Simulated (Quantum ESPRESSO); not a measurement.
# Bands by layer and vacuum level of monolayer GeS, strain +2 %, part 2 of 5

How far below the vacuum do the levels of monolayer GeS, strain +2 % lie, and where along the normal do they sit?

Quantum ESPRESSO 7.5; DFT, PBEsol, plane waves, ultrasoft GBRV pseudopotentials, scalar-relativistic.

So far: Set-up; Projected DOS and spectra.

## Step 3: Relaxation

System of this step: GeS. The cell holds 4 atoms: 2 Ge and 2 S. Cell: a = 3.719 Å, b = 4.385 Å, c = 17.681 Å, α = 90.0°, β = 90.0°, γ = 90.0°. It derives from GeS. How the cell was made: sheets cut from a layered crystal; 1 sheet; biaxial strain (%): 2. Regions: L1, 2 atoms (1 S and 1 Ge); L2, 2 atoms (1 Ge and 1 S). Vacuum lies along c.

Levels and vacuum steps follow bond lengths, so the atoms are relaxed first. A dispersion term is on.

Contents of relax.in:

```
&control
  calculation = 'relax'
  prefix = 'pes'
  outdir = './tmp'
  pseudo_dir = './pp'
  tprnfor = .true.
  nstep = 45
  forc_conv_thr = 0.00117
/
&system
  ibrav = 0
  nat = 4
  ntyp = 2
  ecutwfc = 40.0
  ecutrho = 200.0
  occupations = 'smearing'
  nbnd = 28
  smearing = 'fd'
  degauss = 0.00147
  vdw_corr = 'dft-d3'
  dftd3_version = 4
/
&electrons
  conv_thr = 2.4e-08
  mixing_beta = 0.3
  electron_maxstep = 120
  mixing_mode = 'local-TF'
/
&ions
/
ATOMIC_SPECIES
Ge 72.6300 ge_pbesol_v1.4.uspp.F.UPF
S 32.0600 s_pbesol_v1.4.uspp.F.UPF
CELL_PARAMETERS angstrom
 3.718920000 0.000000000 0.000000000
 0.000000000 4.384980000 0.000000000
 0.000000000 0.000000000 17.681039800
ATOMIC_POSITIONS crystal
Ge 0.750000000 0.627700000 0.575816802
S 0.250000000 0.997700000 0.558981797
S 0.750000000 0.497700000 0.441018203
Ge 0.250000000 0.127700000 0.424183198
K_POINTS automatic
6 6 1 0 0 0
```

Run with:

```sh
> OMP_NUM_THREADS=1 mpirun -n 4 pw.x -nk 4 -in relax.in > relax.out
```

What it wrote:

```text
[banner, memory and clock lines left out]
Program PWSCF v.7.5 starts

          URL

     Message from routine setup:
     using ibrav=0 with symmetry is DISCOURAGED, use correct ibrav instead

     G-vector sticks info

     bravais-lattice index     =            0
     lattice parameter (alat)  =       7.0277  a.u.
     unit-cell volume          =    1945.7581 (a.u.)^3
     number of atoms/cell      =            4
     number of atomic types    =            2
     number of electrons       =        40.00
     number of Kohn-Sham states=           28
     kinetic-energy cutoff     =      40.0000  Ry
     charge density cutoff     =     200.0000  Ry
     scf convergence threshold =      2.4E-08
     mixing beta               =       0.3000
     number of iterations used =            8  local-TF  mixing
     energy convergence thresh.=      1.0E-04
     force convergence thresh. =      1.2E-03
     Exchange-correlation= SLA  PW   PSX  PSC
                           (   1   4  10   8   0   0   0)
     nstep                     =           45

     celldm(1)=   7.027740  celldm(2)=   0.000000  celldm(3)=   0.000000
     celldm(4)=   0.000000  celldm(5)=   0.000000  celldm(6)=   0.000000

     crystal axes: (cart. coord. in units of alat)
               a(1) = (   1.000000   0.000000   0.000000 )
               a(2) = (   0.000000   1.179100   0.000000 )
               a(3) = (   0.000000   0.000000   4.754348 )

     reciprocal axes: (cart. coord. in units 2 pi/alat)
               b(1) = (  1.000000  0.000000  0.000000 )
               b(2) = (  0.000000  0.848104  0.000000 )
               b(3) = (  0.000000  0.000000  0.210334 )

     PseudoPot. # 1 for Ge read from file:
     ./pp/ge_pbesol_v1.4.uspp.F.UPF
     Pseudo is Ultrasoft + core correction, Zval = 14.0
     Generated by new atomic code, or converted to UPF format
     Using radial grid of  873 points,  6 beta functions with:
                l(1) =   0
                l(2) =   0
                l(3) =   1
                l(4) =   1
                l(5) =   2
                l(6) =   2
     Q(r) pseudized with  8 coefficients,  rinner =    1.400   1.400   1.400
                                                       1.400   1.400

     PseudoPot. # 2 for S  read from file:
     ./pp/s_pbesol_v1.4.uspp.F.UPF
     Pseudo is Ultrasoft + core correction, Zval =  6.0
     Generated by new atomic code, or converted to UPF format
     Using radial grid of  907 points,  6 beta functions with:
                l(1) =   0
                l(2) =   0
                l(3) =   1
                l(4) =   1
                l(5) =   2
                l(6) =   2
     Q(r) pseudized with  8 coefficients,  rinner =    1.300   1.300   1.300
                                                       1.300   1.300

     atomic species   valence    mass     pseudopotential
     Ge               14.00    72.63000     Ge( 1.00)
     S                 6.00    32.06000     S ( 1.00)

      4 Sym. Ops. (no inversion) found ( 3 have fractional translation)

   Cartesian axes

     site n.     atom                  positions (alat units)
         1        Ge     tau(   1) = (   0.7500000   0.7401213   2.7376335  )
         2        S      tau(   2) = (   0.2500000   1.1763885   2.6575940  )
         3        S      tau(   3) = (   0.7500000   0.5868383   2.0967540  )
         4        Ge     tau(   4) = (   0.2500000   0.1505711   2.0167145  )

     DFT-D3 Dispersion Correction (3-body terms):
       Reference C6 values for interpolation:

         atom   Coordination number   C6
         S          0.000           268.01
         S          0.995           261.99
         S          1.990           251.62
         Ge         0.000           727.09
         Ge         0.943           633.70
         Ge         1.945           573.31
         Ge         2.919           459.90
         Ge         3.897           360.58

       Values used:

         atom   Coordination number  R0_AB[au]  C6      C8
         Ge         2.988            3.649    457.42  42130.02
         S          2.982            3.128    251.62  12327.26
         S          2.982            3.128    251.62  12327.26
         Ge         2.988            3.649    457.42  42130.02

         Molecular C6 ( Ry / a.u.^6 ) =      5530.55

     number of k points=    16  Fermi-Dirac smearing, width (Ry)=  0.0015
                       cart. coord. in units 2pi/alat
        k(    1) = (   0.0000000   0.0000000   0.0000000), wk =   0.0555556
        k(    2) = (   0.0000000   0.1413507   0.0000000), wk =   0.1111111
        k(    3) = (   0.0000000   0.2827014   0.0000000), wk =   0.1111111
        k(    4) = (   0.0000000  -0.4240521   0.0000000), wk =   0.0555556
        k(    5) = (   0.1666667   0.0000000   0.0000000), wk =   0.1111111
        k(    6) = (   0.1666667   0.1413507   0.0000000), wk =   0.2222222
        k(    7) = (   0.1666667   0.2827014   0.0000000), wk =   0.2222222
        k(    8) = (   0.1666667  -0.4240521   0.0000000), wk =   0.1111111
        k(    9) = (   0.3333333   0.0000000   0.0000000), wk =   0.1111111
        k(   10) = (   0.3333333   0.1413507   0.0000000), wk =   0.2222222
        k(   11) = (   0.3333333   0.2827014   0.0000000), wk =   0.2222222
        k(   12) = (   0.3333333  -0.4240521   0.0000000), wk =   0.1111111
        k(   13) = (  -0.5000000   0.0000000   0.0000000), wk =   0.0555556
        k(   14) = (  -0.5000000   0.1413507   0.0000000), wk =   0.1111111
        k(   15) = (  -0.5000000   0.2827014   0.0000000), wk =   0.1111111
        k(   16) = (  -0.5000000  -0.4240521   0.0000000), wk =   0.0555556

     Dense  grid:    92961 G-vectors     FFT dimensions: (  32,  40, 160)

     Smooth grid:    66443 G-vectors     FFT dimensions: (  30,  36, 135)

     Initial potential from superposition of free atoms

     starting charge      39.9983, renormalised to      40.0000

     negative rho (up, down):  2.430E-04 0.000E+00
     Starting wfcs are   26 randomized atomic wfcs +    2 random wfcs

     per-process dynamical memory:    77.0 Mb

     Self-consistent Calculation

     iteration #  1     ecut=    40.00 Ry     beta= 0.30
     Davidson diagonalization with overlap
     ethr =  1.00E-02,  avg # of iterations =  5.9

     Threshold (ethr) on eigenvalues was too large:
     Diagonalizing with lowered threshold

     Davidson diagonalization with overlap
     ethr =  3.44E-04,  avg # of iterations =  2.9

     negative rho (up, down):  7.009E-07 0.000E+00

     total energy              =    -474.52314481 Ry
     estimated scf accuracy    <       0.13589635 Ry

[...]
energy             old  =    -474.5090556197 Ry
     energy             new  =    -474.5091220673 Ry

     CASE: energy            _new < energy            _old

     new trust radius        =       0.0123807606 bohr
     new conv_thr            =       0.0000000002 Ry

ATOMIC_POSITIONS (crystal)
Ge               0.7500000000        0.6284991058        0.5717215168
S                0.2500000000        0.9969008942        0.5587244968
S                0.7500000000        0.4969008942        0.4412755032
Ge               0.2500000000        0.1284991058        0.4282784832

     XML data file
     NEW-OLD atomic charge density approx. for the potential

[...]
per-process dynamical memory:    86.9 Mb

     Self-consistent Calculation

[...]
Threshold (ethr) on eigenvalues was too large:
     Diagonalizing with lowered threshold

[...]
End of self-consistent calculation

[...]
k = 0.0000-0.4241 0.0000 (  8264 PWs)   bands (ev):

[...]
k = 0.1667-0.4241 0.0000 (  8324 PWs)   bands (ev):

[...]
k = 0.3333-0.4241 0.0000 (  8336 PWs)   bands (ev):

[...]
k =-0.5000 0.0000 0.0000 (  8390 PWs)   bands (ev):

[...]
k =-0.5000 0.1414 0.0000 (  8340 PWs)   bands (ev):

[...]
k =-0.5000 0.2827 0.0000 (  8302 PWs)   bands (ev):

[...]
k =-0.5000-0.4241 0.0000 (  8276 PWs)   bands (ev):

[...]
the Fermi energy is    -1.1424 ev

!    total energy              =    -474.50920986 Ry
[...]
smearing contrib. (-TS)   =      -0.00000000 Ry
     internal energy E=F+TS    =    -474.50920986 Ry

     The total energy is F=E-TS. E is the sum of the following terms:
     one-electron contribution =   -1359.62423578 Ry
     hartree contribution      =     698.64696793 Ry
     xc contribution           =    -131.73356391 Ry
     ewald contribution        =     318.24847863 Ry
     DFT-D3 Dispersion         =      -0.04685673 Ry

     convergence has been achieved in   9 iterations

[...]
Forces acting on atoms (cartesian axes, Ry/au):

     atom    1 type  1   force =     0.00000000   -0.00073972   -0.00075887
     atom    2 type  2   force =     0.00000000    0.00073972    0.00235162
     atom    3 type  2   force =     0.00000000    0.00073972   -0.00235162
     atom    4 type  1   force =     0.00000000   -0.00073972    0.00075887

     Total force =     0.003795     Total SCF correction =     0.000009
     Energy error            =      8.8E-05 Ry
     Gradient error          =      2.4E-03 Ry/Bohr

     number of scf cycles    =  10
     number of bfgs steps    =   9

     energy             old  =    -474.5091220673 Ry
     energy             new  =    -474.5092098606 Ry

     CASE: energy            _new < energy            _old

     new trust radius        =       0.0185711409 bohr
     new conv_thr            =       0.0000000002 Ry

ATOMIC_POSITIONS (crystal)
Ge               0.7500000000        0.6279135015        0.5712977663
S                0.2500000000        0.9974864985        0.5592610042
S                0.7500000000        0.4974864985        0.4407389958
Ge               0.2500000000        0.1279135015        0.4287022337

     XML data file
     NEW-OLD atomic charge density approx. for the potential

[...]
per-process dynamical memory:    86.9 Mb

     Self-consistent Calculation

[...]
Threshold (ethr) on eigenvalues was too large:
     Diagonalizing with lowered threshold

[...]
total energy              =    -474.50931552 Ry
     estimated scf accuracy    <       0.00001823 Ry

     iteration #  2     ecut=    40.00 Ry     beta= 0.30
     Davidson diagonalization with overlap
     ethr =  4.56E-08,  avg # of iterations =  1.0

     negative rho (up, down):  1.079E-04 0.000E+00

     total energy              =    -474.50931283 Ry
     estimated scf accuracy    <       0.00001076 Ry

     iteration #  3     ecut=    40.00 Ry     beta= 0.30
     Davidson diagonalization with overlap
     ethr =  2.69E-08,  avg # of iterations =  1.9

     negative rho (up, down):  9.626E-05 0.000E+00

     total energy              =    -474.50931353 Ry
     estimated scf accuracy    <       0.00000020 Ry

     iteration #  4     ecut=    40.00 Ry     beta= 0.30
     Davidson diagonalization with overlap
     ethr =  4.90E-10,  avg # of iterations =  3.2

     negative rho (up, down):  8.417E-05 0.000E+00

     total energy              =    -474.50931353 Ry
     estimated scf accuracy    <       0.00000008 Ry

     iteration #  5     ecut=    40.00 Ry     beta= 0.30
     Davidson diagonalization with overlap
     ethr =  2.06E-10,  avg # of iterations =  1.7

     negative rho (up, down):  7.989E-05 0.000E+00

     total energy              =    -474.50931353 Ry
     estimated scf accuracy    <       0.00000002 Ry

     iteration #  6     ecut=    40.00 Ry     beta= 0.30
     Davidson diagonalization with overlap
     ethr =  4.50E-11,  avg # of iterations =  2.0

     negative rho (up, down):  7.531E-05 0.000E+00

     total energy              =    -474.50931353 Ry
     estimated scf accuracy    <          7.3E-09 Ry

     iteration #  7     ecut=    40.00 Ry     beta= 0.30
     Davidson diagonalization with overlap
     ethr =  1.82E-11,  avg # of iterations =  2.0

     negative rho (up, down):  7.214E-05 0.000E+00

     total energy              =    -474.50931353 Ry
     estimated scf accuracy    <          2.3E-09 Ry

     iteration #  8     ecut=    40.00 Ry     beta= 0.30
     Davidson diagonalization with overlap
     ethr =  5.63E-12,  avg # of iterations =  2.0

     negative rho (up, down):  6.775E-05 0.000E+00

     total energy              =    -474.50931353 Ry
     estimated scf accuracy    <          1.0E-09 Ry

     iteration #  9     ecut=    40.00 Ry     beta= 0.30
     Davidson diagonalization with overlap
     ethr =  2.56E-12,  avg # of iterations =  2.0

     negative rho (up, down):  6.553E-05 0.000E+00

     End of self-consistent calculation

          k = 0.0000 0.0000 0.0000 (  8273 PWs)   bands (ev):

[...]
k = 0.0000 0.1414 0.0000 (  8311 PWs)   bands (ev):

[...]
3.1038   3.8704   3.9211   3.9273

          k = 0.0000 0.2827 0.0000 (  8279 PWs)   bands (ev):

[...]
2.7997   3.2283   3.9722   4.4892

          k = 0.0000-0.4241 0.0000 (  8264 PWs)   bands (ev):

[...]
2.3052   2.3052   4.8442   4.8442

          k = 0.1667 0.0000 0.0000 (  8314 PWs)   bands (ev):

[...]
3.2076   3.7528   3.9340   4.0555

          k = 0.1667 0.1414 0.0000 (  8294 PWs)   bands (ev):

[...]
3.2466   3.3266   4.0467   4.1017

          k = 0.1667 0.2827 0.0000 (  8307 PWs)   bands (ev):

[...]
-4.2872  -3.4702  -2.2744  -2.1668   1.0405   1.5071   1.5371   2.1519
     3.2366   3.2613   4.2482   4.5809

          k = 0.1667-0.4241 0.0000 (  8324 PWs)   bands (ev):

   -25.7239 -25.7239 -25.7181 -25.7181 -25.6876 -25.6876 -25.6731 -25.6731
   -25.6612 -25.6612 -14.5202 -14.5202  -9.1010  -9.1010  -5.0852  -5.0852
    -3.9890  -3.9890  -2.1240  -2.1240   1.1324   1.1324   2.2646   2.2646
     2.9471   2.9471   5.0204   5.0204

          k = 0.3333 0.0000 0.0000 (  8354 PWs)   bands (ev):

   -25.7266 -25.7264 -25.7142 -25.7119 -25.6908 -25.6859 -25.6764 -25.6740
   -25.6610 -25.6580 -14.8952 -13.7073  -9.8256  -8.3315  -5.1687  -5.1401
    -4.2428  -3.6094  -2.4862  -2.2895   0.1580   1.1671   1.3047   1.5684
     2.5204   3.4794   4.3326   4.7268

          k = 0.3333 0.1414 0.0000 (  8338 PWs)   bands (ev):

   -25.7269 -25.7267 -25.7141 -25.7120 -25.6902 -25.6860 -25.6762 -25.6740
   -25.6608 -25.6582 -14.7918
```

It took 3.1 min on 4 MPI ranks of Intel Xeon Platinum 8488C (Sapphire Rapids), shared host; 12 min of CPU time.

Step by step:

```csv
step,energy less that of the first step (eV),largest force (eV/Å)
1,0.0000,0.5447
2,-0.0135,0.4470
3,-0.0250,0.3404
4,-0.0356,0.1793
5,-0.0388,0.0961
6,-0.0393,0.0916
7,-0.0397,0.0877
8,-0.0403,0.0827
9,-0.0413,0.0750
10,-0.0424,0.0634
11,-0.0439,0.0448
12,-0.0451,0.0172
```

The atoms that moved most (Å):

```csv
atom,dx,dy,dz,length
Ge4,0.000,-0.003,0.091,0.091
Ge1,0.000,-0.003,-0.091,0.091
S3,0.000,0.003,-0.019,0.019
S2,0.000,0.003,0.019,0.019
```

Final coordinates:

```xyz
4
Lattice="3.7189 0.0000 0.0000 0.0000 4.3850 0.0000 0.0000 0.0000 17.6810" Properties=species:S:1:pos:R:3
Ge    2.7892    2.7495   10.0896
S     0.9297    4.3778    9.9025
S     2.7892    2.1854    7.7785
Ge    0.9297    0.5570    7.5914
```

This step gave:

| Property | Result |
| --- | --- |
| free energy | -6456.0294 eV |
| Fermi energy | -0.2853 eV |
| gap on the k-mesh | 1.795 eV |

The relaxation ends 11 meV an atom lower, with a largest force of 0.017 eV/Å.

(Part 2 of 5 ends here.)

[Logs are printed without paths, hosts, clocks, repeated set-up lines and the standing remarks that a program may print on its own settings, such as how far it seeks lower states.]

[Hosts, paths, dates, database ids (printed as entryN), source tags and the programs' standing remarks are cut or masked in the printed files.]

[Maps of the electrostatic potential energy from the unnamed code leave out the sawtooth potential of an applied field or a dipole correction, so their vacuum need not be flat; work functions include it.]
